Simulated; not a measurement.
# Meshes and cutoff for the phonons of GaN (Fm-3m), part 2 of 3

Wanted: convergence of the phonons of GaN (Fm-3m) against cost.

DFT LDA, scalar-relativistic, plane waves, PAW.

So far, highest frequency on the path or at a solved wavevector (cm⁻¹): step 3 (phonons on a q mesh) 659; step 4 (q mesh 2×2×2) 657; step 6 (k-mesh 18×18×18, q mesh 6×6×6) 660. The relaxed cell has a = 4.181 Å (conventional setting).

## 7. Side by side

Times are for 4 threads of Arm Neoverse N1, shared host. Results by setting:

```csv
no.,q mesh,k-mesh,mean frequency (cm⁻¹),lowest frequency on the path (cm⁻¹),time,memory (GiB)
1,2×2×2,16×16×16,312,0,51 s,0.98
2,3×3×3,18×18×18,325.7,0,3.7 min,2.2
3,6×6×6,18×18×18,328.9,0,27 min,3.9
```

The runs together. The phonon density of states by wavenumber; read off at these points; values in 1/cm⁻¹/cell:

```csv
wavenumber (cm⁻¹),"2×2×2, 16×16×16","3×3×3, 18×18×18","6×6×6, 18×18×18"
5,0,0,0
35,2.8e-4,2.7e-4,1.8e-4
65,0.00109,0.00107,7.8e-4
95,0.00276,0.00282,0.00235
125,0.0111,0.00713,0.00742
145,0.0289,0.0153,0.0168
155,0.0274,0.0320,0.0324
195,0.0132,0.0146,0.0147
205,0.0166,0.0126,0.0131
225,0.0149,0.00804,0.0113
255,0.0180,0.0163,0.0230
265,0.0205,0.0172,0.022
285,0.0189,0.0170,0.0144
315,0.0137,0.0122,0.00649
325,0.0162,0.0130,0.0061
345,0.0114,0.00869,0.00636
375,0.00878,0.00778,0.00894
405,0.00783,0.00662,0.00864
435,0.00548,0.0065,0.00801
465,0.00379,0.00498,0.00632
505,5.2e-4,0.00392,0.00526
535,0.00358,0.00257,0.00306
565,0.00735,7.6e-4,0.00311
585,0.0112,0.00345,0.0099
595,0.00864,0.00542,0.00923
625,0.00844,0.0185,0.0122
655,0.00277,0.00735,0.00766
```

The runs together, line C_V. Table of C_V by temperature; values in J/mol-atom/K:

```csv
temperature (K),"2×2×2, 16×16×16","3×3×3, 18×18×18","6×6×6, 18×18×18"
0,0,0,0
50,2.24,2.14,2.09
100,8.53,8.24,8.13
150,13.4,13.0,12.8
200,16.7,16.2,16.1
250,18.9,18.5,18.4
300,20.4,20.0,19.9
350,21.4,21.1,21.0
400,22.1,21.9,21.8
450,22.6,22.4,22.4
500,23.0,22.9,22.8
550,23.3,23.2,23.2
600,23.6,23.5,23.4
650,23.8,23.7,23.6
700,23.9,23.8,23.8
750,24.1,24.0,24.0
800,24.2,24.1,24.1
850,24.2,24.2,24.2
900,24.3,24.3,24.2
950,24.4,24.3,24.3
1000,24.4,24.4,24.4
```

## 8. Another k mesh, k-mesh 6×6×6, q mesh 2×2×2

The k mesh is changed to 6×6×6 on a small fixed q mesh, to find the coarsest that serves.

The input, input.yaml:

```yaml
crystal:
  lattice:
    - [0.0, 2.0905020241, 2.0905020241]
    - [2.0905020241, 0.0, 2.0905020241]
    - [2.0905020241, 2.0905020241, 0.0]
  atoms:
    - { symbol: Ga, position: [0.0, 0.0, 0.0] }
    - { symbol: "N", position: [0.5, 0.5, 0.5] }
kpoints:
  mp_grid: { grid: [6, 6, 6] }
hamiltonian:
  xc: lda
scf:
  occupations: { method: fixed }
output:
  eigenvalues: true
phonons:
  method: dfpt
  dielectric: true
  rigid_motions: translations
  qmesh: [2, 2, 2]
  temperatures: { t_max: 1000, t_step: 50 }
  qpath:
    path:
      - [[0.0, 0.0, 0.0], [0.5, 0.0, 0.5], [0.625, 0.25, 0.625]]
      - [[0.375, 0.375, 0.75], [0.0, 0.0, 0.0], [0.5, 0.5, 0.5], [0.5, 0.25, 0.75], [0.5, 0.0, 0.5]]
    npoints: 10
```

Command:

```console
dft run input.yaml --threads 4 --pin off --max-ram 7168MiB --backend cpu --events-out ev --progress --plain --runs-dir out
```

Numbers of over 12 decimals in the logs are rounded to 6 here.

Output:

```text
[...]
Crystal: 2 atoms, lattice volume = 18.272 Å³
Basis set: ecut = 420 eV, 339 PW (Γ), exchange–correlation on 40×40×40 points (8 copies of the dense FFT grid, shifted against one another)
Bands: 13, of which v1, the nominal top of the filled ones, is band 9 counted from 1 (8 counted from 0)
Symmetry: 48 space group operations
k-points: 30 of 216 (irreducible under 8 space group operations, time reversal used)
[...]
SCF iter   1: F=—  HF=-4081.209617 eV  |F-HF|=—  |Δ(HF+E_count)|=         —  Δρ=1.33e-2  dr2=2.96e-2  ethr=1.77e-3  ⟨swp⟩=4.2  Hψ=1837  notcnv=0  defer=36
[...]
SCF iter   7: F=-4081.199968 eV  HF=-4081.199968 eV  |F-HF|=7.28e-12  |Δ(HF+E_count)|=  3.66e-10  Δρ=5.54e-7  dr2=2.82e-11  ethr=1.00e-12  ⟨swp⟩=6.7  Hψ=2114  notcnv=0
SCF 1 converged in 7 iterations: F = -4081.199968 eV  dr2 = 2.82e-11
[...]
DFPT response loops at Γ: preconditioner auto → none (the input reference at scf.mixing.eps_inf says where Resta's filter doesn't serve); β = 0.50; Broyden in place of MSR1
── the response to a field inside a basis, on 6×6×6 k-points: an SCF that follows is theirs, and a resumed run solves both again ──
Bands: 10, of which v1, the nominal top of the filled ones, is band 9 counted from 1 (8 counted from 0)
k-points: 28 of 216 (irreducible under 12 space group operations)
[...]
Eigensolver: Dense (28 Hₖ)
SCF iter   1: F=—  HF=-4081.218160 eV  |F-HF|=—  |Δ(HF+E_count)|=         —  Δρ=1.14e-3  dr2=1.60e-4  ethr=1.00e-1
[...]
SCF iter   5: F=-4081.218114 eV  HF=-4081.218114 eV  |F-HF|=2.16e-9  |Δ(HF+E_count)|=   1.30e-7  Δρ=1.90e-5  dr2=9.22e-9  ethr=1.14e-9
SCF 1 converged in 5 iterations: F = -4081.218114 eV  dr2 = 9.22e-9
[...]
WARN: field response: ε∞ stands inside a basis, on 6×6×6 points; the force constants stand on the 6×6×6 k-mesh, whose period is 10.37 times the interband length at k = (0.0000, -0.5000, -0.5000), direct gap 3.789 eV, under 14: take them and everything formed from them as unconverged, and compare with a denser kpoints.mp_grid
[...]
SCF converged after 7 iterations
Free energy (F): -4081.199968 eV
[...]
Internal energy: -4081.199968 eV  (E = F + TS)
E sigma→0 (E₀):  -4081.199968 eV
Fermi energy:    13.426717 eV
[...]
--- Band table (eV; the first three rows and the last of 30) ---
  k-point 0: bands = [... 5 lower, -0.6406, 12.8595, 12.8595, 12.8595, 16.0765, 28.1539, 28.1539, 28.1539]
  k-point 1: bands = [... 5 lower, -0.6526, 10.3760, 12.9321, 12.9321, 17.8411, 24.2603, 26.2323, 26.2323]
  k-point 2: bands = [... 5 lower, -0.5546, 6.8406, 13.1259, 13.1259, 18.5877, 22.8820, 23.5504, 23.5504]
  k-point 29: bands = [... 5 lower, 2.4138, 6.8823, 8.8910, 8.9210, 17.2390, 22.7041, 24.7490, 24.9091]
--- Phonons (Γ-DFPT): 2 representative perturbations + reference, on 30 of 216 k-points (Σ response iterations 7) ---
  k mesh reduced under 8 symmetry operations, with k and −k counted as one. Each operation leaves every solved perturbation unchanged. A smaller set is not considered because the run solves the response to a homogeneous field
  ASR residual: 5.476e-5 → 0.000e0 eV/Å²; symmetrization residual: 3.280e-6 eV/Å²
  ASR residual per site (eV/Å²): 1.50e-5 5.48e-5
  Γ frequencies (cm⁻¹): 0.00 0.00 0.00 253.99 253.99 253.99
  ε∞ (high-frequency dielectric tensor):
        7.933879     0.000000     0.000000
        0.000000     7.933879     0.000000
        0.000000     0.000000     7.933879
  ε⁰ (static dielectric tensor: ions relaxed, cell fixed):
       53.009241     0.000000    -0.000000
        0.000000    53.009241     0.000000
       -0.000000     0.000000    53.009241
  ε⁰ − ε∞ (ionic part):
       45.075362     0.000000    -0.000000
        0.000000    45.075362     0.000000
       -0.000000     0.000000    45.075362
  softest optical mode at Γ: 253.99 cm⁻¹; the repairs (sum rule, projections) moved no ω² at Γ by more than (1.20 cm⁻¹)²
  Born effective charges Z* (e; rows j = field, columns β = displacement):
    site 0:
         3.54879    0.00000    0.00000
         0.00000    3.54879   -0.00000
        -0.00000    0.00000    3.54879
    site 1:
        -3.54879   -0.00000   -0.00000
        -0.00000   -3.54879    0.00000
         0.00000   -0.00000   -3.54879
  Z* charge neutrality: 2.045e-4 e pre-enforcement
  solved inside a basis spanned on kpoints, on 6×6×6 k-points, its susceptibility summed on 10×10×10: ε∞ is read to err by 2.4e-2, Z* by 1.9e-2 e (field_mesh: kpoints solves on kpoints); Z* is corrected for what the basis lacks
  optical modes at Γ without the LO–TO term, one row a degenerate level:
      ω (cm⁻¹)  modes    IR ((D/Å)²/amu)
        253.99      3            74.7314
  optical modes at Γ + LO–TO along q̂ = [1.0000, 0.0000, 0.0000]:
      ω (cm⁻¹)  modes    IR ((D/Å)²/amu)
        253.99      2            49.8210
        656.51      1            24.9105
  optical modes at Γ + LO–TO along q̂ = [0.0000, 1.0000, 0.0000]:
      ω (cm⁻¹)  modes    IR ((D/Å)²/amu)
        253.99      2            49.8210
        656.51      1            24.9105
  optical modes at Γ + LO–TO along q̂ = [0.0000, 0.0000, 1.0000]:
      ω (cm⁻¹)  modes    IR ((D/Å)²/amu)
        253.99      2            49.8210
        656.51      1            24.9105
--- Phonons (arbitrary-q DFPT): 3 irreducible q on the 2×2×2 mesh ---
[...]
interpolated dispersion: 63 rows × 6 modes
[...]
zero-point energy: 0.110537 eV/cell   skipped modes (ω ≤ 0): 5, of them read as no rigid motion or as one in doubt: 2 (4.552e-4 modes/cell left out, lowest -4.96 cm⁻¹)   left out of the sums: 1.04e-4 of the cell's modes: C_V's classical limit lies that fraction below 3 k_B per atom; for a crystal, a wire or a layer, F and S can be off by more, and a phonons.interpolated_qmesh denser along its periods is the remedy for the sampling
```

The job ended after 13 s (4 threads of Arm Neoverse N1, shared host; peak memory 0.41 GiB; 42 s of CPU time).

The run finished; it serves as a test, and its numbers are not taken as the result.

## 9. Another k mesh, k-mesh 8×8×8, q mesh 2×2×2

The k mesh is changed to 8×8×8 on a small fixed q mesh, to find the coarsest that serves.

Edit input.yaml of step 8 so:

```diff
@@ -9,3 +9,3 @@
 kpoints:
-  mp_grid: { grid: [6, 6, 6] }
+  mp_grid: { grid: [8, 8, 8] }
 hamiltonian:
```

Output:

```text
[...]
Crystal: 2 atoms, lattice volume = 18.272 Å³
Basis set: ecut = 420 eV, 339 PW (Γ), exchange–correlation on 40×40×40 points (8 copies of the dense FFT grid, shifted against one another)
Bands: 13, of which v1, the nominal top of the filled ones, is band 9 counted from 1 (8 counted from 0)
Symmetry: 48 space group operations
k-points: 59 of 512 (irreducible under 8 space group operations, time reversal used)
[...]
SCF iter   1: F=—  HF=-4081.222343 eV  |F-HF|=—  |Δ(HF+E_count)|=         —  Δρ=1.41e-2  dr2=3.37e-2  ethr=1.77e-3  ⟨swp⟩=4.3  Hψ=3622  notcnv=0  defer=66
[...]
SCF iter   7: F=-4081.211447 eV  HF=-4081.211447 eV  |F-HF|=2.73e-12  |Δ(HF+E_count)|=  2.72e-10  Δρ=5.40e-7  dr2=2.10e-11  ethr=1.00e-12  ⟨swp⟩=5.1  Hψ=4458  notcnv=0
SCF 1 converged in 7 iterations: F = -4081.211447 eV  dr2 = 2.10e-11
[...]
Bands: 10, of which v1, the nominal top of the filled ones, is band 9 counted from 1 (8 counted from 0)
k-points: 60 of 512 (irreducible under 12 space group operations)
[...]
Eigensolver: Dense (60 Hₖ)
SCF iter   1: F=—  HF=-4081.218184 eV  |F-HF|=—  |Δ(HF+E_count)|=         —  Δρ=8.76e-4  dr2=2.36e-5  ethr=1.00e-1
[...]
SCF iter   4: F=-4081.218183 eV  HF=-4081.218183 eV  |F-HF|=2.61e-8  |Δ(HF+E_count)|=   9.98e-7  Δρ=2.50e-5  dr2=5.05e-8  ethr=6.34e-9
SCF 1 converged in 4 iterations: F = -4081.218183 eV  dr2 = 5.05e-8
[...]
SCF converged after 7 iterations
Free energy (F): -4081.211447 eV
[...]
Internal energy: -4081.211447 eV  (E = F + TS)
E sigma→0 (E₀):  -4081.211447 eV
Fermi energy:    13.394305 eV
[...]
--- Band table (eV; the first three rows and the last of 59) ---
  k-point 0: bands = [... 5 lower, -0.6352, 12.8492, 12.8492, 12.8492, 16.0707, 28.1540, 28.1540, 28.1540]
  k-point 1: bands = [... 5 lower, -0.6524, 11.2309, 12.8905, 12.8905, 17.3040, 25.1333, 26.9881, 26.9881]
  k-point 2: bands = [... 5 lower, -0.6031, 8.5627, 13.0100, 13.0100, 18.5357, 23.1412, 24.7534, 24.7534]
  k-point 58: bands = [... 5 lower, 2.3506, 7.8371, 7.8371, 8.6050, 18.6307, 23.4420, 23.8339, 23.8339]
[...]
ASR residual: 5.646e-5 → 0.000e0 eV/Å²; symmetrization residual: 2.684e-6 eV/Å²
  ASR residual per site (eV/Å²): 5.65e-5 3.18e-5
  Γ frequencies (cm⁻¹): 0.00 0.00 0.00 255.76 255.76 255.76
  ε∞ (high-frequency dielectric tensor):
        7.933829    -0.000000    -0.000000
       -0.000000     7.933829    -0.000000
       -0.000000    -0.000000     7.933829
  ε⁰ (static dielectric tensor: ions relaxed, cell fixed):
       52.372898     0.000000    -0.000000
        0.000000    52.372898     0.000000
       -0.000000     0.000000    52.372898
  ε⁰ − ε∞ (ionic part):
       44.439069     0.000000    -0.000000
        0.000000    44.439069     0.000000
       -0.000000     0.000000    44.439069
[...]
Born effective charges Z* (e; rows j = field, columns β = displacement):
    site 0:
         3.54819   -0.00000   -0.00000
         0.00000    3.54819    0.00000
        -0.00000   -0.00000    3.54819
    site 1:
        -3.54819    0.00000    0.00000
        -0.00000   -3.54819   -0.00000
         0.00000    0.00000   -3.54819
  Z* charge neutrality: 1.227e-3 e pre-enforcement
[...]
optical modes at Γ without the LO–TO term, one row a degenerate level:
      ω (cm⁻¹)  modes    IR ((D/Å)²/amu)
        255.76      3            74.7062
  optical modes at Γ + LO–TO along q̂ = [1.0000, 0.0000, 0.0000]:
      ω (cm⁻¹)  modes    IR ((D/Å)²/amu)
        255.76      2            49.8042
        657.11      1            24.9021
  optical modes at Γ + LO–TO along q̂ = [0.0000, 1.0000, 0.0000]:
      ω (cm⁻¹)  modes    IR ((D/Å)²/amu)
        255.76      2            49.8042
        657.11      1            24.9021
  optical modes at Γ + LO–TO along q̂ = [0.0000, 0.0000, 1.0000]:
      ω (cm⁻¹)  modes    IR ((D/Å)²/amu)
        255.76      2            49.8042
        657.11      1            24.9021
--- Phonons (arbitrary-q DFPT): 3 irreducible q on the 2×2×2 mesh ---
[...]
interpolated dispersion: 63 rows × 6 modes
[...]
```

The job ended after 22 s (4 threads; peak memory 0.47 GiB; 76 s of CPU time).

The run finished; it serves as a test, and its numbers are not taken as the result.

## 10. Another k mesh, k-mesh 12×12×12, q mesh 2×2×2

The k mesh is changed to 12×12×12 on a small fixed q mesh, to find the coarsest that serves.

Edit input.yaml of step 9 so:

```diff
@@ -9,3 +9,3 @@
 kpoints:
-  mp_grid: { grid: [8, 8, 8] }
+  mp_grid: { grid: [12, 12, 12] }
 hamiltonian:
```

Output:

```text
[...]
Crystal: 2 atoms, lattice volume = 18.272 Å³
Basis set: ecut = 420 eV, 339 PW (Γ), exchange–correlation on 40×40×40 points (8 copies of the dense FFT grid, shifted against one another)
Bands: 13, of which v1, the nominal top of the filled ones, is band 9 counted from 1 (8 counted from 0)
Symmetry: 48 space group operations
k-points: 163 of 1728 (irreducible under 8 space group operations, time reversal used)
[...]
optical modes at Γ + LO–TO along q̂ = [0.0000, 1.0000, 0.0000]:
      ω (cm⁻¹)  modes    IR ((D/Å)²/amu)
        256.13      2            49.8028
        657.26      1            24.9014
  optical modes at Γ + LO–TO along q̂ = [0.0000, 0.0000, 1.0000]:
      ω (cm⁻¹)  modes    IR ((D/Å)²/amu)
        256.13      2            49.8028
        657.26      1            24.9014
--- Phonons (arbitrary-q DFPT): 3 irreducible q on the 2×2×2 mesh ---
[...]
interpolated dispersion: 63 rows × 6 modes
[...]
[key lines of the parts left out:]
SCF converged after 7 iterations
Free energy (F): -4081.213118 eV
Fermi energy:    13.414190 eV
```

Wall time 56 s (4 threads); peak memory 0.76 GiB.

Frequencies (cm⁻¹) solved at each irreducible wavevector; negative means imaginary. Frequencies by wavevector, by row:

```csv
q in reciprocal lattice units,star,mode 1,mode 2,mode 3,mode 4,mode 5,mode 6
0 0 0,1,0,0,0,256.1,256.1,256.1
0 0 -0.5,4,155.5,155.5,192.7,192.7,378.7,647.1
0 -0.5 -0.5,3,166.6,166.6,257.5,429.9,429.9,587.6
```

The highest optical mode at the zone centre (no LO-TO term) is 256.1 cm⁻¹, +0.0 cm⁻¹ against the base run.

## 11. Another k mesh, q mesh 2×2×2

The k mesh is changed to 16×16×16 on a small fixed q mesh, to find the coarsest that serves.

Edit input.yaml of step 10 so:

```diff
@@ -9,3 +9,3 @@
 kpoints:
-  mp_grid: { grid: [12, 12, 12] }
+  mp_grid: { grid: [16, 16, 16] }
 hamiltonian:
```

Output:

```text
[...]
Crystal: 2 atoms, lattice volume = 18.272 Å³
Basis set: ecut = 420 eV, 339 PW (Γ), exchange–correlation on 40×40×40 points (8 copies of the dense FFT grid, shifted against one another)
Bands: 13, of which v1, the nominal top of the filled ones, is band 9 counted from 1 (8 counted from 0)
Symmetry: 48 space group operations
k-points: 349 of 4096 (irreducible under 8 space group operations, time reversal used)
[...]
optical modes at Γ + LO–TO along q̂ = [0.0000, 1.0000, 0.0000]:
      ω (cm⁻¹)  modes    IR ((D/Å)²/amu)
        256.13      2            49.8268
        657.41      1            24.9134
  optical modes at Γ + LO–TO along q̂ = [0.0000, 0.0000, 1.0000]:
      ω (cm⁻¹)  modes    IR ((D/Å)²/amu)
        256.13      2            49.8268
        657.41      1            24.9134
--- Phonons (arbitrary-q DFPT): 3 irreducible q on the 2×2×2 mesh ---
[...]
interpolated dispersion: 63 rows × 6 modes
[...]
[key lines of the parts left out:]
SCF converged after 7 iterations
Free energy (F): -4081.213046 eV
Fermi energy:    13.413499 eV
```

Wall time 77 s (4 threads); peak memory 0.98 GiB.

Frequencies (cm⁻¹) solved at each irreducible wavevector; negative means imaginary. Frequencies by wavevector, by row:

```csv
q in reciprocal lattice units,star,mode 1,mode 2,mode 3,mode 4,mode 5,mode 6
0 0 0,1,0,0,0,256.1,256.1,256.1
0 0 -0.5,4,155.5,155.5,194.8,194.8,378.7,647.1
0 -0.5 -0.5,3,166.6,166.6,257.5,430,430,587.7
```

The highest optical mode at the zone centre (no LO-TO term) is 256.1 cm⁻¹, +0.0 cm⁻¹ against the base run.

## 12. Another k mesh, k-mesh 24×24×24, q mesh 2×2×2

The k mesh is changed to 24×24×24 on a small fixed q mesh, to find the coarsest that serves.

Edit input.yaml of step 11 so:

```diff
@@ -9,3 +9,3 @@
 kpoints:
-  mp_grid: { grid: [16, 16, 16] }
+  mp_grid: { grid: [24, 24, 24] }
 hamiltonian:
```

Output:

```text
[...]
Crystal: 2 atoms, lattice volume = 18.272 Å³
Basis set: ecut = 420 eV, 339 PW (Γ), exchange–correlation on 40×40×40 points (8 copies of the dense FFT grid, shifted against one another)
Bands: 13, of which v1, the nominal top of the filled ones, is band 9 counted from 1 (8 counted from 0)
Symmetry: 48 space group operations
k-points: 1063 of 13824 (irreducible under 8 space group operations, time reversal used)
[...]
optical modes at Γ + LO–TO along q̂ = [0.0000, 1.0000, 0.0000]:
      ω (cm⁻¹)  modes    IR ((D/Å)²/amu)
        256.13      2            49.8265
        657.34      1            24.9133
  optical modes at Γ + LO–TO along q̂ = [0.0000, 0.0000, 1.0000]:
      ω (cm⁻¹)  modes    IR ((D/Å)²/amu)
        256.13      2            49.8265
        657.34      1            24.9133
--- Phonons (arbitrary-q DFPT): 3 irreducible q on the 2×2×2 mesh ---
[...]
interpolated dispersion: 63 rows × 6 modes
[...]
[key lines of the parts left out:]
SCF converged after 7 iterations
Free energy (F): -4081.213104 eV
Fermi energy:    13.414098 eV
```

It took 4 min on 4 threads; peak memory 2.5 GiB; 13 min of CPU time.

Frequencies (cm⁻¹) solved at each irreducible wavevector; negative means imaginary. Frequencies by wavevector, by row:

```csv
q in reciprocal lattice units,star,mode 1,mode 2,mode 3,mode 4,mode 5,mode 6
0 0 0,1,0,0,0,256.1,256.1,256.1
0 0 -0.5,4,155.5,155.5,195.1,195.1,378.7,647.1
0 -0.5 -0.5,3,166.6,166.6,257.5,430,430,587.7
```

The highest optical mode at the zone centre (no LO-TO term) is 256.1 cm⁻¹, +0.0 cm⁻¹ against the base run.

## 13. The series together

Times are for 4 threads of Arm Neoverse N1, shared host. Results by setting:

```csv
no.,k-mesh,lowest mode on the q mesh (acoustic modes at Γ apart) (cm⁻¹),highest frequency on the path or at a solved wavevector (cm⁻¹),time,memory (GiB)
1,12×12×12,155.5,657.3,56 s,0.76
2,16×16×16,155.5,657.4,77 s,0.98
3,24×24×24,155.5,657.3,4 min,2.5
```

The runs together. The phonon density of states by wavenumber; read off at these points; values in 1/cm⁻¹/cell:

```csv
wavenumber (cm⁻¹),12×12×12,16×16×16,24×24×24
5,0,0,0
25,1.4e-4,1.4e-4,1.4e-4
45,5.0e-4,5.0e-4,5.0e-4
55,7.6e-4,7.6e-4,7.6e-4
75,0.00153,0.00152,0.00152
95,0.00277,0.00276,0.00276
115,0.00563,0.00561,0.00561
125,0.0111,0.0111,0.0111
145,0.0289,0.0289,0.0289
165,0.0257,0.0257,0.0257
185,0.0145,0.0145,0.0145
195,0.0138,0.0132,0.0131
205,0.0168,0.0166,0.0166
215,0.0160,0.0160,0.0160
235,0.0121,0.0121,0.0121
255,0.0180,0.0180,0.0180
265,0.0205,0.0205,0.0205
285,0.0188,0.0189,0.0189
305,0.0165,0.0165,0.0165
325,0.0162,0.0162,0.0162
335,0.0114,0.0115,0.0115
355,0.0116,0.0117,0.0117
375,0.00876,0.00878,0.00879
395,0.00783,0.00786,0.00786
405,0.0078,0.00783,0.00783
425,0.00659,0.00666,0.00667
445,0.005,0.00502,0.00502
465,0.00377,0.00379,0.00379
475,0.00301,0.00304,0.00304
495,6.6e-4,6.8e-4,6.8e-4
515,0.00144,0.00141,0.00141
535,0.00359,0.00358,0.00358
545,0.00467,0.00466,0.00466
565,0.00736,0.00735,0.00735
585,0.0111,0.0112,0.0112
605,0.0084,0.00841,0.00842
615,0.00839,0.0084,0.0084
635,0.00853,0.00853,0.00854
655,0.00271,0.00277,0.00275
```

The runs together, line C_V. Table of C_V by temperature; values in J/mol-atom/K:

```csv
temperature (K),12×12×12,16×16×16 = 24×24×24
0,0,0
50,2.25,2.24
100,8.55,8.53
150,13.4,13.4
200,16.7,16.7
250,18.9,18.9
300,20.4,20.4
350,21.4,21.4
400,22.1,22.1
450,22.6,22.6
500,23.0,23.0
550,23.3,23.3
600,23.6,23.6
650,23.8,23.8
700,23.9,23.9
750,24.1,24.1
800,24.2,24.2
850,24.2,24.2
900,24.3,24.3
950,24.4,24.4
1000,24.4,24.4
```

[end of part 2 of 3]

[Logs are printed without paths, hosts, clocks, repeated set-up lines and the standing remarks that a program may print on its own settings, such as how far it seeks lower states.]

[Hosts, paths, dates, database ids (printed as entryN), source tags and the programs' standing remarks are cut or masked in the printed files.]
